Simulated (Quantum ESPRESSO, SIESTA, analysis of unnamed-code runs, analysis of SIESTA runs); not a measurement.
# Ti_Zr in ZrO2 (P2_1/c): levels and formation energies (SIESTA), part 2 of 2

Question: at which Fermi levels does Ti_Zr in ZrO2 (P2_1/c) change its charge? Model: a cell of 96 host atoms with 1 Zr taken out and 1 Ti put in.

SIESTA 5.4.2; SIESTA numerical-orbital DFT, PBEsol, DZP basis, PseudoDojo 0.4.1 potentials converted to PSML; charged supercells in a uniform background, point-charge correction with alignment at far sites.

So far. Step 4 (Band edges): The gap at this level is 3.29 eV.

**5. Relaxing each charge state**

Level of this step: SIESTA numerical-orbital DFT, PBEsol, DZP basis, PseudoDojo 0.4.1 potentials converted to PSML; relaxation of all atoms of a defect supercell at fixed charge in a uniform background (SIESTA).

Each state starts from the atoms near the defect displaced at random, so that no symmetry of the ideal site is imposed. An odd electron count needs spin polarisation, and the total moment is held fixed to keep the state apart from its neighbours in spin. Charge −1 is shown in full.

defect.fdf reads:

```
SystemName                      Zr31TiO64
SystemLabel                     defect
NumberOfSpecies                 3
NumberOfAtoms                   96
%block ChemicalSpeciesLabel
  1   40 Zr
  2    8 O
  3   22 Ti
%endblock ChemicalSpeciesLabel
LatticeConstant                 1.0 Ang
%block LatticeVectors
    10.318322000    -0.000002000     0.001048000
    -0.000002000    10.502016000     0.000004000
    -1.748416000     0.000004000    10.455782000
%endblock LatticeVectors
AtomicCoordinatesFormat         Fractional
%block AtomicCoordinatesAndAtomicSpecies
     0.361407553     0.482830857     0.397549250  1
     0.361051068     0.271246601     0.145079109  1
[... 7 atom lines left out ...]
     0.223801471     0.370988721     0.491340674  2
     0.463415806     0.324825817     0.328967358  2
[... 1 atom line left out ...]
     0.361050683     0.478754474     0.895079460  1
     0.357244903     0.271795493     0.641536166  1
[... 8 atom lines left out ...]
     0.462694457     0.331593281     0.834985019  2
     0.466372162     0.422852949     0.586357804  2
[... 4 atom lines left out ...]
     0.037384481     0.577407367     0.417273095  2
[... 3 atom lines left out ...]
     0.276198149     0.620988724     0.258659377  2
[... 1 atom line left out ...]
     0.466158958     0.824110218     0.333231275  2
[... 2 atom lines left out ...]
     0.362992990     0.768938328     0.641710831  1
[... 2 atom lines left out ...]
     0.037384481     0.577407367     0.917273095  2
     0.034073080     0.675633827     0.668492762  2
     0.277698680     0.633275550     0.510425669  2
[... 1 atom line left out ...]
     0.273851057     0.621723893     0.754203821  2
[... 1 atom line left out ...]
     0.462615289     0.827407194     0.832726798  2
     0.462615115     0.922593109     0.582726810  2
     0.861678551     0.482306271     0.398262669  1
[... 1 atom line left out ...]
     0.636105079     0.225600538     0.356708918  1
[... 4 atom lines left out ...]
     0.723712146     0.375000502     0.238786930  2
[... 1 atom line left out ...]
     0.719873942     0.371521458     0.493494527  2
[... 2 atom lines left out ...]
     0.858110271     0.481688586     0.892193539  1
     0.860232610     0.272941666     0.640610906  1
     0.638676091     0.225291266     0.858104080  1
[... 2 atom lines left out ...]
     0.534663964     0.170363574     0.663589353  2
     0.776198255     0.129011565     0.508659422  2
     0.725480240     0.377602658     0.745817228  2
     0.776198149     0.120988724     0.758659377  2
     0.728255028     0.370124844     0.990257035  2
     0.965451990     0.326894413     0.829364650  2
     0.966510527     0.420312832     0.585128713  2
[... 2 atom lines left out ...]
     0.641331245     0.728788106     0.351178433  1
[... 1 atom line left out ...]
     0.534632926     0.578749960     0.420505741  2
     0.537384598     0.672593282     0.167273106  2
     0.779744472     0.627687057     0.006239411  2
[... 1 atom line left out ...]
     0.776202243     0.618941253     0.254401911  2
     0.720307685     0.869701688     0.493841206  2
[... 3 atom lines left out ...]
     0.863946711     0.774907313     0.646712543  1
     0.642908233     0.727432778     0.853089404  1
     0.636579833     0.524872972     0.602498785  3
     0.533300537     0.576760643     0.919160249  2
     0.538665108     0.669373546     0.670728249  2
     0.780693545     0.629925722     0.507706888  2
     0.728603682     0.878743464     0.741151434  2
     0.777851501     0.625126858     0.757215682  2
[... 2 atom lines left out ...]
     0.962615115     0.922593109     0.582726810  2
%endblock AtomicCoordinatesAndAtomicSpecies
%block kgrid.MonkhorstPack
    1   0   0  0.25
    0   1   0  0.25
    0   0   1  0.25
%endblock kgrid.MonkhorstPack
XC.Functional                   GGA
XC.Authors                      PBEsol
PAO.BasisSize                   DZP
PAO.EnergyShift                 0.005 Ry
Mesh.Cutoff                     300 Ry
NetCharge                       -1.0
Spin                            polarized
%block DM.InitSpin
    88   1.000
%endblock DM.InitSpin
Spin.Fix                        true
Spin.Total                      1.0
OccupationFunction              FD
ElectronicTemperature           0.01 eV
MaxSCFIterations                150
SCF.MustConverge                true
SCF.Mixer.Method                Pulay
SCF.Mixer.Weight                0.1
SCF.Mixer.History               10
SCF.DM.Tolerance                3.0e-4
SCF.H.Tolerance                 3.0e-3 eV
WriteForces                     true
Charge.Mulliken                 end
SaveRho                         true
SaveElectrostaticPotential      true
Charge.Hirshfeld                end
Charge.Voronoi                  end
MD.TypeOfRun                    Broyden
MD.Steps                        90
MD.MaxForceTol                  0.04 eV/Ang
MD.MaxDispl                     0.15 Ang
WriteCoorStep                   true
AtomCoorFormatOut               Fractional
```

Run with:

```bash
OMP_NUM_THREADS=1 siesta defect.fdf > defect.out
```

What it wrote:

```text
Version         : 5.4.2

                           ***********************
                           *  WELCOME TO SIESTA  *
                           ***********************

[...]
reinit: Reading from file defect.fdf

reinit: -----------------------------------------------------------------------
reinit: System Name: Zr31TiO64
reinit: -----------------------------------------------------------------------
reinit: System Label: defect
reinit: -----------------------------------------------------------------------

[...]
initatom: Reading input for the pseudopotentials and atomic orbitals ----------
Species number:   1 Atomic number:   40 Label: Zr
Species number:   2 Atomic number:    8 Label: O
Species number:   3 Atomic number:   22 Label: Ti

[... pseudopotential checks and orbital generation ...]

prinput: Basis input

PAO.BasisType split

%block ChemicalSpeciesLabel
    1   40 Zr                      # Species index, atomic number, species label
    2    8 O                       # Species index, atomic number, species label
    3   22 Ti                      # Species index, atomic number, species label
%endblock ChemicalSpeciesLabel

%block PAO.Basis                 # Define Basis set
# WARNING: This information might be incomplete!
Zr                    5                    # Species label, number of l-shells
 n=4   0   1                         # n, l, Nzeta
   3.360
   1.000
 n=5   0   2                         # n, l, Nzeta
   8.496      6.198
   1.000      1.000
 n=4   1   1                         # n, l, Nzeta
   3.882
[...]
6.844      4.603
[...]
O                     2                    # Species label, number of l-shells
[...]
n=2   1   2 P   1                   # n, l, Nzeta, Polarization, NzetaPol
[...]
Ti                    5                    # Species label, number of l-shells
[...]
n=4   1   1                         # n, l, Nzeta
   8.229
   1.000
 n=3   2   2                         # n, l, Nzeta
[...]
%endblock PAO.Basis

prinput: ----------------------------------------------------------------------

coor:   Atomic-coordinates input format  =     Fractional

[...]
siesta: System type = bulk

initatomlists: Number of atoms, orbitals, and projectors:     96  1440  1408

[... echo of the settings ...]

siesta: k-grid: Number of k-points = 1
siesta: k-points from Monkhorst-Pack grid
siesta: k-cutoff (effective) =     5.159 Ang
siesta: k-point supercell and displacements
siesta: k-grid:     1     0     0      0.250
siesta: k-grid:     0     1     0      0.250
siesta: k-grid:     0     0     1      0.250

diag: Algorithm                                     = D&C
diag: Absolute tolerance                            =  0.100E-15
diag: Orthogonalization factor                      =  0.100E-05

[...]
spin moment: {S} , |S| = {        0.0        0.0    1.00000 }     1.00000

SCF Convergence by DM+H criterion
[...]
SCF cycle converged after 7 iterations

[...]
siesta: E_KS(eV) =           -73165.0013

siesta: Atomic forces (eV/Ang):
     1    0.014861   -0.006143   -0.003035
     2   -0.000228   -0.007371   -0.006486
     3   -0.000478    0.003370   -0.001955
[...]
95   -0.012266   -0.012661    0.009696
    96    0.006528   -0.003143   -0.002869
   Tot    0.003121   -0.001799    0.010958
   Max    0.030540
   Res    0.007495    sqrt( Sum f_i^2 / 3N )
   Max    0.030540    constrained

Stress tensor Voigt[x,y,z,yz,xz,xy] (kbar):       12.84       12.46       10.98       -0.49        2.49       -0.68
[...]
outcoor: Relaxed atomic coordinates (fractional):
    0.36473246    0.47898572    0.39845962   1       1  Zr
    0.36105916    0.27144365    0.14504524   1       2  Zr
    0.13916796    0.22958873    0.35519431   1       3  Zr
[...]
0.03775106    0.07690507    0.41677662   2       5  O
    0.03776455    0.17265699    0.16726823   2       6  O
    0.27628847    0.12903891    0.00817902   2       7  O
[...]
0.85867623    0.76875444    0.64427207   1      86  Zr
    0.63924761    0.72601989    0.85232697   1      87  Zr
    0.63727323    0.52451932    0.60073778   3      88  Ti
[...]
0.96219113    0.82725489    0.83269521   2      95  O
    0.96224239    0.92211402    0.58276009   2      96  O

[...]
siesta: Final energy (eV):
siesta:  Band Struct. =  -17126.527529
siesta:       Kinetic =   32058.126637
siesta:       Hartree =   13335.932568
[...]
siesta:         Exch. =  -14652.900735
siesta:         Corr. =   -1204.616921
[...]
siesta:   Exch.-corr. =  -15857.517656
siesta:  Ion-electron =  -60458.861559
siesta:       Ion-ion =  -42242.681298
[...]
siesta:         Total =  -73165.001308
siesta:      Fermi_up =      -4.568679
siesta:      Fermi_dn =      -7.573368

siesta: Stress tensor (static) (eV/Ang**3):
siesta:     0.008012   -0.000426    0.001553
siesta:    -0.000426    0.007778   -0.000303
siesta:     0.001553   -0.000303    0.006851

siesta: Cell volume =       1133.041059 Ang**3

siesta: Pressure (static):
siesta:                Solid            Molecule  Units
siesta:          -0.00008219         -0.00008307  Ry/Bohr**3
siesta:          -0.00754666         -0.00762682  eV/Ang**3
siesta:         -12.09108458        -12.21950979  kBar

[...]
mulliken: Qtot =      385.000

[...]
mulliken: Qtot =      384.000

Mulliken Atomic Populations:
Atom #   charge [q] valence [e]      Sz [e]  Species
     1     1.522392   10.477608    0.007056  Zr
     2     1.506093   10.493907    0.001153  Zr
     3     1.504770   10.495230    0.004302  Zr
[...]
5    -0.712313    6.712313    0.000187  O
     6    -0.710910    6.710910   -0.000061  O
     7    -0.818676    6.818676   -0.000051  O
[...]
86     1.518642   10.481358    0.002461  Zr
    87     1.512399   10.487601    0.014547  Zr
    88     1.147390   10.852610    0.817824  Ti
[...]
95    -0.711074    6.711074   -0.000251  O
    96    -0.714428    6.714428   -0.000039  O
 Total    -1.000000                1.000000

[...]
Job completed
```

The steps and moves of this run count from the displaced start.

Step by step:

```
step  energy less that of the first step (eV)  largest force (eV/Å)
   0                                   0.0000                1.9487
   1                                  -0.5672                0.7031
   2                                  -0.7126                0.5238
   3                                  -0.7913                0.3312
   4                                  -0.8205                0.1797
   5                                  -0.8335                0.0975
   6                                  -0.8386                0.0798
   7                                  -0.8422                0.0622
   8                                  -0.8442                0.0451
```

The atoms that moved most (Å):

```
atom      dx      dy      dz  length
 O68  -0.042   0.045  -0.063   0.088
Zr86  -0.050  -0.065  -0.026   0.086
 O77   0.073  -0.029   0.029   0.083
Zr14   0.064   0.033   0.028   0.077
Zr63   0.020   0.055  -0.045   0.074
Zr75  -0.025  -0.016   0.062   0.069
Zr62  -0.038   0.026   0.043   0.063
 O93  -0.028  -0.050  -0.014   0.059
```

Neighbours of Ti88 at the end:

```
atom  distance (Å)
 O90         2.009
 O24         2.033
 O77         2.046
 O68         2.176
 O91         2.176
 O93         2.228
 O58         2.236
 Zr1         3.278
```

Energies on the run's own zero. States near gap, by row:

```
spin  k  band  energy (eV)  filled by count
  up  0   381       -8.131                1
  up  0   382       -8.048                1
  up  0   383       -7.904                1
  up  0   384       -7.869                1
  up  0   385       -4.638                1
  up  0   386       -4.499                0
  up  0   387       -4.317                0
  up  0   388       -4.207                0
  up  0   389        -4.07                0
down  0   380       -8.169                1
down  0   381        -8.13                1
down  0   382       -8.048                1
down  0   383       -7.904                1
down  0   384       -7.869                1
down  0   385       -4.366                0
down  0   386       -4.256                0
down  0   387       -4.148                0
down  0   388       -4.071                0
```

The states that were run, at one point at (¼, ¼, ¼), on 1 MPI rank of Arm Neoverse V2, shared host:

```
charge  moment (μB)    outcome  structures computed  largest displacement of a host atom from its site (Å)  lowest empty less highest filled level (eV)
     0            0  converged                    9                                                   0.12                                         2.91
    −1            1  converged                    9                                                   0.08                                         0.14
    +1            1    timeout                    8                                                      -                                            -
```

Against the host's sites the lattice moves most at charge 0 (0.12 Å); the smallest move among the states is 0.08 Å.

**6. Corrections and levels**

A charged cell interacts with its images and the background. The point-charge term, screened by the static dielectric constant, takes that out, and the potential far from the defect is aligned with the host's. Chemical potentials: O (O2 molecule), Ti (hcp) and Zr (hcp), run alike.

By state, in eV; the first energy still holds the atoms taken out or put in:

```
charge  moment (μB)  energy over the host, electrons at the valence top  point-charge term  potential shift at far sites  its spread  correction
    −1            1                                            -232.437              0.096                         0.058       0.056       0.038
     0            0                                            -235.417              0.000                             -           -       0.000
```

Potentials at atomic sites for charge −1, some of the atoms; distances and the model charge refer to the site on which the defect was built:

```
atom  distance from that site (Å)  potential less the host's (eV)  point-charge model (eV)
 O90                        2.026                           0.464                    0.169
Zr75                        3.405                           0.015                    0.019
 O43                        3.881                          -0.072                    0.026
 O81                        4.287                          -0.012                   -0.015
Zr13                        4.560                          -0.035                   -0.015
 O20                        4.970                           0.018                   -0.005
  O8                        5.471                           0.098                   -0.032
Zr25                        5.843                          -0.020                   -0.029
 O21                        6.028                           0.115                   -0.030
 O22                        6.587                           0.007                   -0.039
 O46                        7.374                           0.009                   -0.049
```

Over the charge states the far sites scatter by a standard deviation of up to 0.06 eV about the model once its mean shift is taken off, which is the uncertainty of the alignment.

Limit set by the element alone; other compounds of these elements are not counted. Chemical potentials from the elements' reference states: O 0.00 eV, Zr -10.75 eV, Ti 0.00 eV. Formation energies (O-rich), with the Fermi level at the valence top and at the conduction bottom (gap 3.29 eV):

```
charge  at valence top (eV)  at conduction bottom (eV)  correction included (eV)
     0                -9.31                      -9.31                      0.00
    −1                -6.29                      -9.58                      0.04
```

(Fermi level (eV), lowest formation energy (eV)): (0.00, -9.31), (0.30, -9.31), (0.60, -9.31), (0.90, -9.31), (1.19, -9.31), (1.49, -9.31), (1.79, -9.31), (2.09, -9.31), (2.39, -9.31), (2.69, -9.31), (2.99, -9.31), (3.29, -9.58)

Limit set by the element alone; other compounds of these elements are not counted. Chemical potentials from the elements' reference states: Zr 0.00 eV, O -5.38 eV, Ti 0.00 eV. Formation energy by charge state (Zr-rich; gap 3.29 eV):

```
charge  at valence top (eV)  at conduction bottom (eV)  correction included (eV)
     0                 1.44                       1.44                      0.00
    −1                 4.46                       1.17                      0.04
```

```
Fermi level (eV)  lowest formation energy (eV)
            0.00                          1.44
            0.30                          1.44
            0.60                          1.44
            0.90                          1.44
            1.19                          1.44
            1.49                          1.44
            1.79                          1.44
            2.09                          1.44
            2.39                          1.44
            2.69                          1.44
            2.99                          1.44
            3.29                          1.17
```

So at this level: (0/−1) at 3.02 eV (2.98 without the correction), in a gap of 3.29 eV.

Charge transition levels, in eV, zero at the valence-band top of the host:

```
       conduction bottom  valence top
Ti_Zr               3.29         0.00
```

```
        level  energy (eV)
Ti_Zr  (0/−1)         3.02
```

**7. Summary of results**

| Property | Result |
| --- | --- |
| gap of the host (SIESTA, PBEsol) | 3.29 eV |
| level (0/minus 1), SIESTA, PBEsol, DZP, k = ¼ | 3.02 eV above the valence top |

At the level trusted most (SIESTA, PBEsol, DZP, k = ¼) the charge changes at 3.02 eV (0/−1) above the valence top, in a gap of 3.29 eV. Charge +1 was not obtained at that level, so the range of the outermost state is not bounded on that side. Of the charges placed (−1 and 0), the lowest changes at 3.02 eV (0/−1) above the valence top, in a gap of 3.29 eV. Run too, but set aside: SIESTA, PBEsol, DZP, 2×2×2 (fewer than two charges were obtained). Not obtained: charge +1 with moment 1 μB (time limit). Only the charges −1 and 0 were placed; others may be stable too. Compounds of Ti with the host's elements are not counted; they lower the chemical potential of the dopant and raise these formation energies. What this leaves open: one k-point off the zone centre stands for the whole zone; PBEsol makes the gap too small and tends to spread out bound carriers; where a gas molecule sets a chemical potential or the host's formation energy, its binding is uncorrected.

[Logs are printed without paths, hosts, clocks, repeated set-up lines and the standing remarks that a program may print on its own settings, such as how far it seeks lower states.]

[Hosts, paths, dates, database ids (printed as entryN), source tags and the programs' standing remarks are cut or masked in the printed files.]

[For some hosts the program warned that the k-mesh of the response run may be too coarse for force constants and the static dielectric constant; such warnings are not shown here.]

[Charge tables in the logs are Mulliken or Hirshfeld populations, whose sizes and signs can differ; where basis functions stand at a vacancy, SIESTA counts their charge against the missing atom's valence.]

[In relaxation paths of CP2K, step 0 can be the structure after the first move, since the trajectory file begins there, and the last row can be the final structure solved once more.]

[This study's Quantum ESPRESSO runs used version 7.5.]
